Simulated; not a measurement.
# LaNiO3: parallel and opposed starts

Wanted: the moments of LaNiO3 and the energy of each order that was tried.

Program: an electronic-structure code. Level of theory: PBE with U = 6 eV on Ni d; plane-wave spin-polarised DFT, collinear, PAW, self-consistent single point; PAW set soft_1. Results are calculated unless marked as measured.

## 1. The structure

It takes space group R-3c (No. 167, trigonal). Conventional cell: a = 5.454 Å, b = 5.454 Å, c = 13.106 Å, α = 90.00°, β = 90.00°, γ = 120.00°. Nearest to La lie 12 O at 2.47 to 2.98 Å. Ni has 6 O at 1.93 Å nearest. Nearest to O lie 2 Ni at 1.93 Å and 4 La at 2.47 to 2.98 Å. Farther neighbours and most contacts between anions are not listed.

## 2. Run 1 (ferro ++)

The density is converged from the given moments; the state reached depends on that start.

All moments start parallel, the simplest order.

File input.yaml:

```yaml
crystal:
  lattice:
    - [2.7268, 1.574318714, 4.3687333333]
    - [-2.7268, 1.574318714, 4.3687333333]
    - [0.0, -3.1486374281, 4.3687333333]
  atoms:
    - { symbol: La, position: [0.25, 0.25, 0.25] }
    - { symbol: La, position: [0.75, 0.75, 0.75] }
    - { symbol: Ni, position: [0.0, 0.0, 0.0], spin: 2.0 }
    - { symbol: Ni, position: [0.5, 0.5, 0.5], spin: 2.0 }
    - { symbol: O, position: [0.7967, 0.7033, 0.25] }
    - { symbol: O, position: [0.25, 0.7967, 0.7033] }
    - { symbol: O, position: [0.7033, 0.25, 0.7967] }
    - { symbol: O, position: [0.2033, 0.2967, 0.75] }
    - { symbol: O, position: [0.75, 0.2033, 0.2967] }
    - { symbol: O, position: [0.2967, 0.75, 0.2033] }
magnetization:
  spin_polarized: true
kpoints:
  mp_grid: { grid: [6, 6, 6] }
hamiltonian:
  xc: pbe
  hubbard:
    sites: [{ species: Ni, l: d, u_eff: 6.0 }]
    projectors: ortho-atomic
  pseudopotentials: { kind: paw, paw: { folder: soft_1 } }
scf:
  occupations: { method: fermi_dirac, width: 0.05 }
checkpoint:
  write: ground.run
  compress: false
  write_wavefunctions: false
  write_every: 100000
```

Started as:

```sh
> dft run input.yaml --threads 4 --pin off --max-ram 15360MiB --backend cpu --events-out ev --progress --plain --runs-dir out
```

Numbers of over 12 decimals in the logs are rounded to 6 here.

The log of the run:

```text
Engine: dft, aarch64-unknown-linux-gnu
Pseudopotentials: kind: paw
Pseudopotential: La, paw, valence charge 11, recommended cutoff 420 eV (normal), soft_1/La.paw
Pseudopotential: Ni, paw, valence charge 18, recommended cutoff 420 eV (normal), soft_1/Ni.paw
Pseudopotential: O, paw, valence charge 6, recommended cutoff 420 eV (normal), soft_1/O.paw
Functional definition: PBE
  parameter kappa = 0.804
  parameter beta = 0.066725
  exchange = pbe_x(kappa = kappa, mu = beta*pi^2/3)
  correlation = pbe_c(beta = beta)
Crystal: 10 atoms, lattice volume = 112.526 Å³
Basis set: ecut = 420 eV, 2175 PW (Γ)
Bands: 59, of which v1, the nominal top of the filled ones, is band 47 counted from 1 (46 counted from 0)
Symmetry: 12 space group operations
Space group: R-3c (ITA 167), of the structure as read, at distance tolerance 4.8e-5 Å
Magnetic group: BNS 167.103 (UNI 1333), of the structure as read, at distance tolerance 4.8e-5 Å
k-points: 32 of 216
Non-local potential: La, projectors of the file, l = 0: 3, l = 1: 2, l = 2: 2, l = 3: 3
Non-local potential: Ni, projectors of the file, l = 0: 3, l = 1: 2, l = 2: 3, l = 3: 1
Non-local potential: O, projectors of the file, l = 0: 2, l = 1: 2, l = 2: 1
PAW form: soft (Blöchl's): semilocal exchange-correlation on the pseudo side does not see the compensation charge
PAW one-centre angular grid: La, 590 points (default); XC on 64 Gauss nodes
PAW one-centre angular grid: Ni, 590 points (default); XC on 64 Gauss nodes
PAW one-centre angular grid: O, 110 points (default); XC on 64 Gauss nodes
Initial density: superposition of atomic densities (chi_scale 0.1, normalization cell, long waves kept (reshape's long-wave potential 0.00 eV rms))
Starting moments: Σ|m| = 4 μB on 2 of 10 sites
Initial wavefunctions: pseudopotential atomic-orbital guess
Functional: x = pbe(κ = 0.804, μ = 0.219515), c = pbe(β = 0.066725)
SCF iter   1: F=—  HF=-27586.445470 eV  |F-HF|=—  |Δ(HF+E_count)|=         —  Δρ=1.89e-1 (↑5.52e-2 ↓1.89e-1)  dr2=3.82e1  dr2_m=7.94e0  M=1.079 μB ∫|m|=1.194 μB  β_m=0.30  ethr=3.10e-3  ⟨swp⟩=3.5  Hψ=13060  notcnv=0
preconditioner: auto → Kerker (q_TF=auto, 2.648 Å⁻¹)  [metal: Δε(μ)=0.006 eV  Ē_g=9.961 eV  σ=0.050 eV  W_gap=0.03  n_scr=26 (ndim 8)  ℏωp=30.1 eV  f_vac=0.000  D(μ)=4.08/eV (n_scr^D=26)]
spin=Collinear: Kerker preconditioning applied to the charge; magnetization (m = ρ↑ − ρ↓) channel mixes plain (no charge-response kernel on spin).
SCF iter   2: F=—  HF=-27584.008646 eV  |F-HF|=—  |Δ(HF+E_count)|=    2.44e0  Δρ=5.37e-2 (↑5.37e-2 ↓3.94e-2)  dr2=3.61e0  dr2_m=4.06e-1  M=2.329 μB ∫|m|=2.564 μB  β_m=0.30  ethr=3.10e-3  ⟨swp⟩=3.5  Hψ=8933  notcnv=0  defer=166
SCF iter   3: F=—  HF=-27584.813879 eV  |F-HF|=—  |Δ(HF+E_count)|=   8.05e-1  Δρ=3.04e-2 (↑3.04e-2 ↓2.88e-2)  dr2=8.63e-1  dr2_m=3.99e-1  M=2.000 μB ∫|m|=2.444 μB  β_m=0.30  ethr=3.10e-3  ⟨swp⟩=3.0  Hψ=6430  notcnv=0  defer=215
SCF iter   4: F=—  HF=-27585.731832 eV  |F-HF|=—  |Δ(HF+E_count)|=   9.18e-1  Δρ=1.90e-2 (↑9.67e-3 ↓1.90e-2)  dr2=1.74e-1  dr2_m=1.59e-1  M=2.000 μB ∫|m|=2.516 μB  β_m=1.00  ethr=9.18e-4  ⟨swp⟩=3.2  Hψ=8230  notcnv=0  defer=252
SCF iter   5: F=—  HF=-27586.089510 eV  |F-HF|=—  |Δ(HF+E_count)|=   3.58e-1  Δρ=1.29e-2 (↑4.38e-3 ↓1.29e-2)  dr2=2.86e-1  dr2_m=2.37e-2  M=2.000 μB ∫|m|=2.722 μB  β_m=1.00  ethr=1.85e-4  ⟨swp⟩=3.4  Hψ=7577  notcnv=0  defer=262
SCF iter   6: F=—  HF=-27586.314245 eV  |F-HF|=—  |Δ(HF+E_count)|=   2.25e-1  Δρ=3.45e-3 (↑3.35e-3 ↓3.45e-3)  dr2=3.20e-2  dr2_m=3.96e-3  M=2.000 μB ∫|m|=2.811 μB  β_m=1.00  ethr=1.85e-4  ⟨swp⟩=2.5  Hψ=5973  notcnv=0  defer=262
SCF iter   7: F=—  HF=-27586.459590 eV  |F-HF|=—  |Δ(HF+E_count)|=   1.45e-1  Δρ=8.18e-3 (↑8.18e-3 ↓6.20e-3)  dr2=1.33e-1  dr2_m=1.09e-3  M=2.000 μB ∫|m|=2.852 μB  β_m=0.30  ethr=3.41e-5  ⟨swp⟩=2.0  Hψ=7282  notcnv=0  defer=324
Mixer restart at iter 7: flushing history
spin-set hold released at iteration 7 (site moments contracting): the magnetisation degrees of freedom join the quasi-Newton model from the next iteration; the mixer history was flushed
SCF iter   8: F=—  HF=-27586.517896 eV  |F-HF|=—  |Δ(HF+E_count)|=   5.83e-2  Δρ=2.57e-3 (↑2.42e-3 ↓2.57e-3)  dr2=1.76e-3  dr2_m=5.73e-3  M=2.000 μB ∫|m|=2.937 μB  β_m=0.42  ethr=3.41e-5  ⟨swp⟩=2.6  Hψ=7224  notcnv=0  defer=324
SCF iter   9: F=—  HF=-27586.582233 eV  |F-HF|=—  |Δ(HF+E_count)|=   6.43e-2  Δρ=3.29e-3 (↑2.96e-3 ↓3.29e-3)  dr2=2.36e-3  dr2_m=9.50e-3  M=2.000 μB ∫|m|=3.016 μB  β_m=0.47  ethr=1.88e-6  ⟨swp⟩=2.5  Hψ=6715  notcnv=0  defer=324
[...]
Mixer restart at iter 19: flushing history
SCF iter  20: F=—  HF=-27586.649436 eV  |F-HF|=—  |Δ(HF+E_count)|=         —  Δρ=2.80e-5 (↑2.80e-5 ↓1.91e-5)  dr2=2.36e-6  dr2_m=5.23e-8  M=2.000 μB ∫|m|=3.328 μB  β_m=0.89  ethr=1.69e-9  ⟨swp⟩=4.9  Hψ=11066  notcnv=0  defer=179
SCF iter  21: F=—  HF=-27586.649436 eV  |F-HF|=—  |Δ(HF+E_count)|=   9.76e-8  Δρ=2.17e-5 (↑1.78e-5 ↓2.17e-5)  dr2=9.52e-7  dr2_m=1.66e-8  M=2.000 μB ∫|m|=3.328 μB  β_m=0.81  ethr=1.69e-9  ⟨swp⟩=2.0  Hψ=7305  notcnv=0  defer=179
SCF iter  22: F=—  HF=-27586.649436 eV  |F-HF|=—  |Δ(HF+E_count)|=   2.11e-8  Δρ=1.81e-5 (↑1.81e-5 ↓1.39e-5)  dr2=8.76e-7  dr2_m=1.38e-8  M=2.000 μB ∫|m|=3.328 μB  β_m=0.71  ethr=1.01e-9  ⟨swp⟩=2.1  Hψ=6437  notcnv=0  defer=179
SCF iter  23: F=-27586.649436 eV  HF=-27586.649436 eV  |F-HF|=8.47e-9  |Δ(HF+E_count)|=   5.24e-8  Δρ=7.85e-6 (↑3.86e-6 ↓7.85e-6)  dr2=8.15e-8  dr2_m=7.40e-9  M=2.000 μB ∫|m|=3.328 μB  ethr=1.06e-10  ⟨swp⟩=2.0  Hψ=11104  notcnv=0
SCF 1 converged in 23 iterations: F = -27586.649436 eV  dr2 = 8.15e-8
  greatest PAW one-centre occupation: 1.001 electrons in one spin orbital (limit 2), on the Ni atom at site 3 (counted from 0), in its partial waves of l = 1
Symmetry: 4 space group operations
k-points: 68 of 216
Initial density: read from a saved state, or passed on in memory by an earlier SCF of this step, an earlier step, the calling program or the single point that the run made first
Starting moments: Σ|m| = 4 μB on 2 of 10 sites; this step starts from the density that it was given
Initial wavefunctions: those read from a saved state, or passed on in memory by an earlier step or the calling program
iter 1 solved again at ethr=8.67e-11 eV; its pass at ethr=1.06e-6 eV (dr2=8.15e-8 eV) is discarded
SCF iter   1: F=—  HF=-27586.649436 eV  |F-HF|=—  |Δ(HF+E_count)|=         —  Δρ=7.85e-6 (↑3.86e-6 ↓7.85e-6)  dr2=8.16e-8  dr2_m=7.39e-9  M=2.000 μB ∫|m|=3.328 μB  ethr=8.67e-11  ⟨swp⟩=1.0  Hψ=38232  notcnv=0
preconditioner: auto → Kerker (q_TF=auto, 2.648 Å⁻¹)  [metal: Δε(μ)=0.034 eV  Ē_g=12.383 eV  σ=0.050 eV  W_gap=0.17  n_scr=26 (ndim 8)  ℏωp=30.9 eV  f_vac=0.000  D(μ)=1.21/eV (n_scr^D=0)]
spin=Collinear: Kerker preconditioning applied to the charge; magnetization (m = ρ↑ − ρ↓) channel mixes plain (no charge-response kernel on spin).
SCF iter   2: F=—  HF=-27586.633721 eV  |F-HF|=—  |Δ(HF+E_count)|=   1.57e-2  Δρ=1.94e-3 (↑1.38e-3 ↓1.94e-3)  dr2=7.84e-3  dr2_m=2.52e-4  M=2.000 μB ∫|m|=3.331 μB  ethr=1.06e-6  ⟨swp⟩=1.4  Hψ=29932  notcnv=0
SCF iter   3: F=—  HF=-27586.649423 eV  |F-HF|=—  |Δ(HF+E_count)|=   1.57e-2  Δρ=8.34e-5 (↑2.76e-5 ↓8.34e-5)  dr2=8.68e-6  dr2_m=9.14e-7  M=2.000 μB ∫|m|=3.329 μB  ethr=1.06e-6  ⟨swp⟩=1.0  Hψ=17059  notcnv=0
SCF iter   4: F=-27586.649436 eV  HF=-27586.649436 eV  |F-HF|=6.77e-10  |Δ(HF+E_count)|=   1.39e-5  Δρ=9.17e-7 (↑4.87e-7 ↓9.17e-7)  dr2=1.46e-9  dr2_m=2.32e-10  M=2.000 μB ∫|m|=3.328 μB  ethr=1.06e-10  ⟨swp⟩=2.0  Hψ=18523  notcnv=0
SCF 2 converged in 4 iterations: F = -27586.649436 eV  dr2 = 1.46e-9
an SCF along what the orbitals of the run's state read of its open shells (or to have them read: on a GPU, or by another smearing), with 8 of the crystal's symmetry operations given up (68 k-points in place of 32), reached no lower state that the run goes on to. This is no proof of a minimum
SCF converged after 23 iterations
Magnetization: 2.0000 μB (48.0000 up, 46.0000 down)
Absolute magnetization: 3.3234 μB (∫|ρ↑−ρ↓|, with the PAW one-centre terms)
Spin contamination: 0.4628 ħ² per cell (⟨S²⟩ above its minimum at these occupations)
Per-site moments (μB) at R_I (Å): [(0.00371671, 1.019748), (0.00371671, 1.019748), (1.254289, 0.797332), (1.254289, 0.797332), (-0.099647, 0.797332), (-0.099647, 0.797332), (-0.099647, 0.797332), (-0.099647, 0.797332), (-0.099647, 0.797332), (-0.099647, 0.797332)]
Free energy (F): -27586.649436 eV
Harris-Foulkes:  -27586.649436 eV  (|F-HF|=8.47e-9)
Internal energy: -27586.639509 eV  (E = F + TS)
E sigma→0 (E₀):  -27586.644472 eV
Entropy (-TS):   -0.009927 eV (-0.993 meV/atom)
Fermi energy:    12.726571 eV
--- Per-component energies (eV) ---
  E_band       = -659.683492
  E_kinetic    = 2052.737623
  E_local      = -10070.186594  (includes V_loc(G=0)·N_el)
  E_nonlocal   = 256.740258
  E_hartree    = 4928.143842
  E_xc         = -943.103018
  E_vxc        = -1132.314002  (∫ρ·V_xc dr)
  E_hubbard    = 3.631641  (on-site DFT+U / exact-exchange correction)
  E_vhub       = -42.505011  (the Hubbard potential's part of the band-sum identity)
  E_paw        = -15111.493996  (= ΣΔE_a)
  E_vpaw       = -1580.466884  (= ΣTr[D̂ρ^β])
  E_aug_tail   = 0.006337  (compensation charges beyond the density's cutoff)
  E_ewald      = -8703.115601
  E_smearing   = -0.009927  (= −TS)
  E_closure    = 0.000000  (closes the sum)
  Σ components = -27586.649436   (vs F -27586.649436, Δ=0.00e0)
Occupation matrices written to <dir>
```

Elapsed: 80 s, on 4 threads of Arm Neoverse V1, shared host; peak memory 2.7 GiB.

Reading the cycles: dr2 is the Hartree energy of the density residual (eV), the measure of convergence; HF is the Harris–Foulkes estimate of the energy, which meets the free energy F at convergence.

Site moment by atom:

```
atom  site moment (μB)
 La1              0.00
 La2              0.00
 Ni3              1.25
 Ni4              1.25
  O5             -0.10
  O6             -0.10
  O7             -0.10
  O8             -0.10
  O9             -0.10
 O10             -0.10
```

The run ends ferromagnetic, with moments up to 1.25 μB.

## 3. Start 2: antiferro +−

Now an order with opposed moments, at the same cutoff and smearing.

The shells start from the occupation matrices of the lowest run so far, in the hope that the orders share one orbital state.

input.yaml, as its differences from that of step 2:

```diff
@@ -9,3 +9,3 @@
     - { symbol: Ni, position: [0.0, 0.0, 0.0], spin: 2.0 }
-    - { symbol: Ni, position: [0.5, 0.5, 0.5], spin: 2.0 }
+    - { symbol: Ni, position: [0.5, 0.5, 0.5], spin: -2.0 }
     - { symbol: O, position: [0.7967, 0.7033, 0.25] }
@@ -23,3 +23,34 @@
   hubbard:
-    sites: [{ species: Ni, l: d, u_eff: 6.0 }]
+    occupation_matrices:
+      a2_more:
+        matrix:
+          - [0.9963, 0.0, 0.0, 0.0, 0.0]
+          - [0.0, 0.9298, 0.0, 0.0273, -0.0412]
+          - [0.0, 0.0, 0.9298, -0.0412, -0.0273]
+          - [0.0, 0.0273, -0.0412, 0.9604, 0.0]
+          - [0.0, -0.0412, -0.0273, 0.0, 0.9604]
+      a2_less:
+        matrix:
+          - [0.9952, 0.0, 0.0, 0.0, 0.0]
+          - [0.0, 0.5152, 0.0, 0.115, -0.3261]
+          - [0.0, 0.0, 0.5152, -0.3261, -0.115]
+          - [0.0, 0.115, -0.3261, 0.7462, 0.0]
+          - [0.0, -0.3261, -0.115, 0.0, 0.7462]
+      a3_more:
+        matrix:
+          - [0.9963, 0.0, 0.0, 0.0, 0.0]
+          - [0.0, 0.9298, 0.0, -0.0273, -0.0412]
+          - [0.0, 0.0, 0.9298, -0.0412, 0.0273]
+          - [0.0, -0.0273, -0.0412, 0.9604, 0.0]
+          - [0.0, -0.0412, 0.0273, 0.0, 0.9604]
+      a3_less:
+        matrix:
+          - [0.9952, 0.0, 0.0, 0.0, 0.0]
+          - [0.0, 0.5152, 0.0, -0.115, -0.3261]
+          - [0.0, 0.0, 0.5152, -0.3261, 0.115]
+          - [0.0, -0.115, -0.3261, 0.7462, 0.0]
+          - [0.0, -0.3261, 0.115, 0.0, 0.7462]
+    sites:
+      - { site: 2, l: d, u_eff: 6.0, starting_ns: [{ spin: up, occupation_matrix: a2_more }, { spin: down, occupation_matrix: a2_less }] }
+      - { site: 3, l: d, u_eff: 6.0, starting_ns: [{ spin: up, occupation_matrix: a3_less }, { spin: down, occupation_matrix: a3_more }] }
     projectors: ortho-atomic
@@ -28,2 +59,3 @@
   occupations: { method: fermi_dirac, width: 0.05 }
+  lower_state_search: "off"
 checkpoint:
```

The log of the run:

```text
[...]
Crystal: 10 atoms, lattice volume = 112.526 Å³
Basis set: ecut = 420 eV, 2175 PW (Γ)
Bands: 59, of which v1, the nominal top of the filled ones, is band 47 counted from 1 (46 counted from 0)
Symmetry: 6 space group operations
[...]
k-points: 40 of 216
[...]
Starting moments: Σ|m| = 4 μB on 2 of 10 sites
Starting magnetic order: altermagnet, g-wave, bulk spin-momentum locking; spin-degenerate planes through Γ normal to [0 1 -1], [1 -1 0], [1 0 -1] of the run's lattice
[...]
SCF iter   1: F=—  HF=-27587.735276 eV  |F-HF|=—  |Δ(HF+E_count)|=         —  Δρ=1.00e-1 (↑1.00e-1 ↓1.00e-1)  dr2=2.17e1  dr2_m=3.36e0  M=0.000 μB ∫|m|=2.084 μB  β_m=0.30  ethr=3.10e-3  ⟨swp⟩=3.9  Hψ=16117  notcnv=0
[...]
SCF iter  15: F=—  HF=-27585.762635 eV  |F-HF|=—  |Δ(HF+E_count)|=   2.91e-4  Δρ=6.52e-4 (↑6.52e-4 ↓6.52e-4)  dr2=5.71e-6  dr2_m=4.36e-4  M=-0.000 μB ∫|m|=2.408 μB  β_m=0.30  ethr=2.80e-9  ⟨swp⟩=2.1  Hψ=8164  notcnv=0  defer=424
[...]
spin-set hold released at iteration 15 (site moments' squared step at or under half its running peak, from the soft ceiling on): the magnetisation degrees of freedom join the quasi-Newton model from the next iteration; the mixer history was flushed
SCF iter  16: F=—  HF=-27585.762861 eV  |F-HF|=—  |Δ(HF+E_count)|=   2.26e-4  Δρ=5.88e-4 (↑5.88e-4 ↓5.88e-4)  dr2=1.15e-5  dr2_m=3.51e-4  M=-0.000 μB ∫|m|=2.405 μB  β_m=0.32  ethr=2.80e-9  ⟨swp⟩=2.0  Hψ=8132  notcnv=0  defer=424
[...]
SCF iter  27: F=-27585.764053 eV  HF=-27585.764053 eV  |F-HF|=2.87e-9  |Δ(HF+E_count)|=   7.24e-8  Δρ=1.44e-6 (↑1.23e-6 ↓1.44e-6)  dr2=5.76e-9  dr2_m=1.61e-10  M=-0.000 μB ∫|m|=2.381 μB  ethr=2.43e-11  ⟨swp⟩=1.1  Hψ=13180  notcnv=0
SCF 1 converged in 27 iterations: F = -27585.764053 eV  dr2 = 5.76e-9
[...]
SCF converged after 27 iterations
an eigenvalue changed by more than its tolerance at an iteration that met the thresholds in force, so the SCF went on 2 times, its first undamped step at iteration 25: the last check found none over its tolerance
Magnetization: -0.0000 μB (47.0000 up, 47.0000 down)
Absolute magnetization: 2.3786 μB (∫|ρ↑−ρ↓|, with the PAW one-centre terms)
[...]
Per-site moments (μB) at R_I (Å): [(-4.870588659876347e-8, 1.019748), (-4.870588638730646e-8, 1.019748), (1.066363, 0.797332), (-1.066367, 0.797332), (-1.1691863077439132e-6, 0.797332), (-1.169186307836307e-6, 0.797332), (-1.1691863078414332e-6, 0.797332), (-1.1691863077376223e-6, 0.797332), (-1.1691863080361307e-6, 0.797332), (-1.1691863078232766e-6, 0.797332)]
Free energy (F): -27585.764053 eV
[...]
Internal energy: -27585.737441 eV  (E = F + TS)
E sigma→0 (E₀):  -27585.750747 eV
Entropy (-TS):   -0.026612 eV (-2.661 meV/atom)
Fermi energy:    12.532223 eV
[...]
--- Specified on-site occupations, and those of the state reported ---
  electrons in the specified blocks: 16.5894 specified, 16.7502 found
  site 3 (l=d) ↑: largest change of an orbital's occupation 0.0841; electrons 3.5180 specified, 3.6601 found; spectral distance 0.1041
  site 2 (l=d) ↓: largest change of an orbital's occupation 0.0841; electrons 3.5180 specified, 3.6601 found; spectral distance 0.1041
[...]
Occupation matrices written to <dir>
```

It took 27 s on 4 threads; peak memory 0.85 GiB.

Site moment by atom:

```
atom  site moment (μB)
 La1              0.00
 La2              0.00
 Ni3              1.07
 Ni4             -1.07
  O5              0.00
  O6              0.00
  O7              0.00
  O8              0.00
  O9              0.00
 O10              0.00
```

The run ends antiferromagnetic, with moments up to 1.07 μB, 88.5 meV an atom above the first run in free energy.

## 4. Energies of the orders

Lowest of the starts tried; no proof of the ground state. Ranking, by row:

```
 typed order        final state  order kept  energy over the lowest (meV an atom)  energy (meV a magnetic atom)  largest moment (μB)  net moment (μB a cell)  atoms
    ferro ++      ferromagnetic         yes                                     0                             0                1.254                       2     10
antiferro +-  antiferromagnetic         yes                                 88.54                         442.7                1.066                       0     10
```

## 5. Outcome

```json
{
  "lowest state found": "ferromagnetic (typed ferro ++)",
  "largest site moment in that state": "1.25 μB",
  "net moment a cell in that state": "2 μB",
  "next state": "antiferromagnetic, 443 meV a magnetic atom higher"
}
```

**Reading.** Of the runs that finished, the ferromagnetic state from the start «ferro ++» lies lowest, with moments up to 1.25 μB, 443 meV a magnetic atom below the next, an antiferromagnetic state. The moment on Ni3 and its copies runs from 1.07 to 1.25 μB over the orders, a modest change.

To bear in mind: Only free energies at a smearing of 0.05 eV are compared; with states at the Fermi level the differences shift at zero width. Only 2 distinct collinear end states were compared; further patterns, canted and longer-period orders are not in the ranking. The cell is a database entry; whether it is the phase that this substance takes at low temperature was not checked, so the results belong to this structure alone. This state has no gap, for one spin at least. Whether the real crystal is a metal was not checked: correlation or a distortion that this level or cell lacks can open a gap in such compounds, and a U can create order in a metal.

[Logs and program files are shortened in this print: banners, set-up blocks, solver, clock and traceback lines can be left out without a mark of their own.]

[Logs are printed without paths, hosts, clocks, repeated set-up lines and the standing remarks that a program may print on its own settings, such as how far it seeks lower states.]

[Hosts, paths, dates, database ids (printed as entryN), source tags and the programs' standing remarks are cut or masked in the printed files.]

[Where a cell is said to come from a database of computed structures, the database is the Materials Project.]
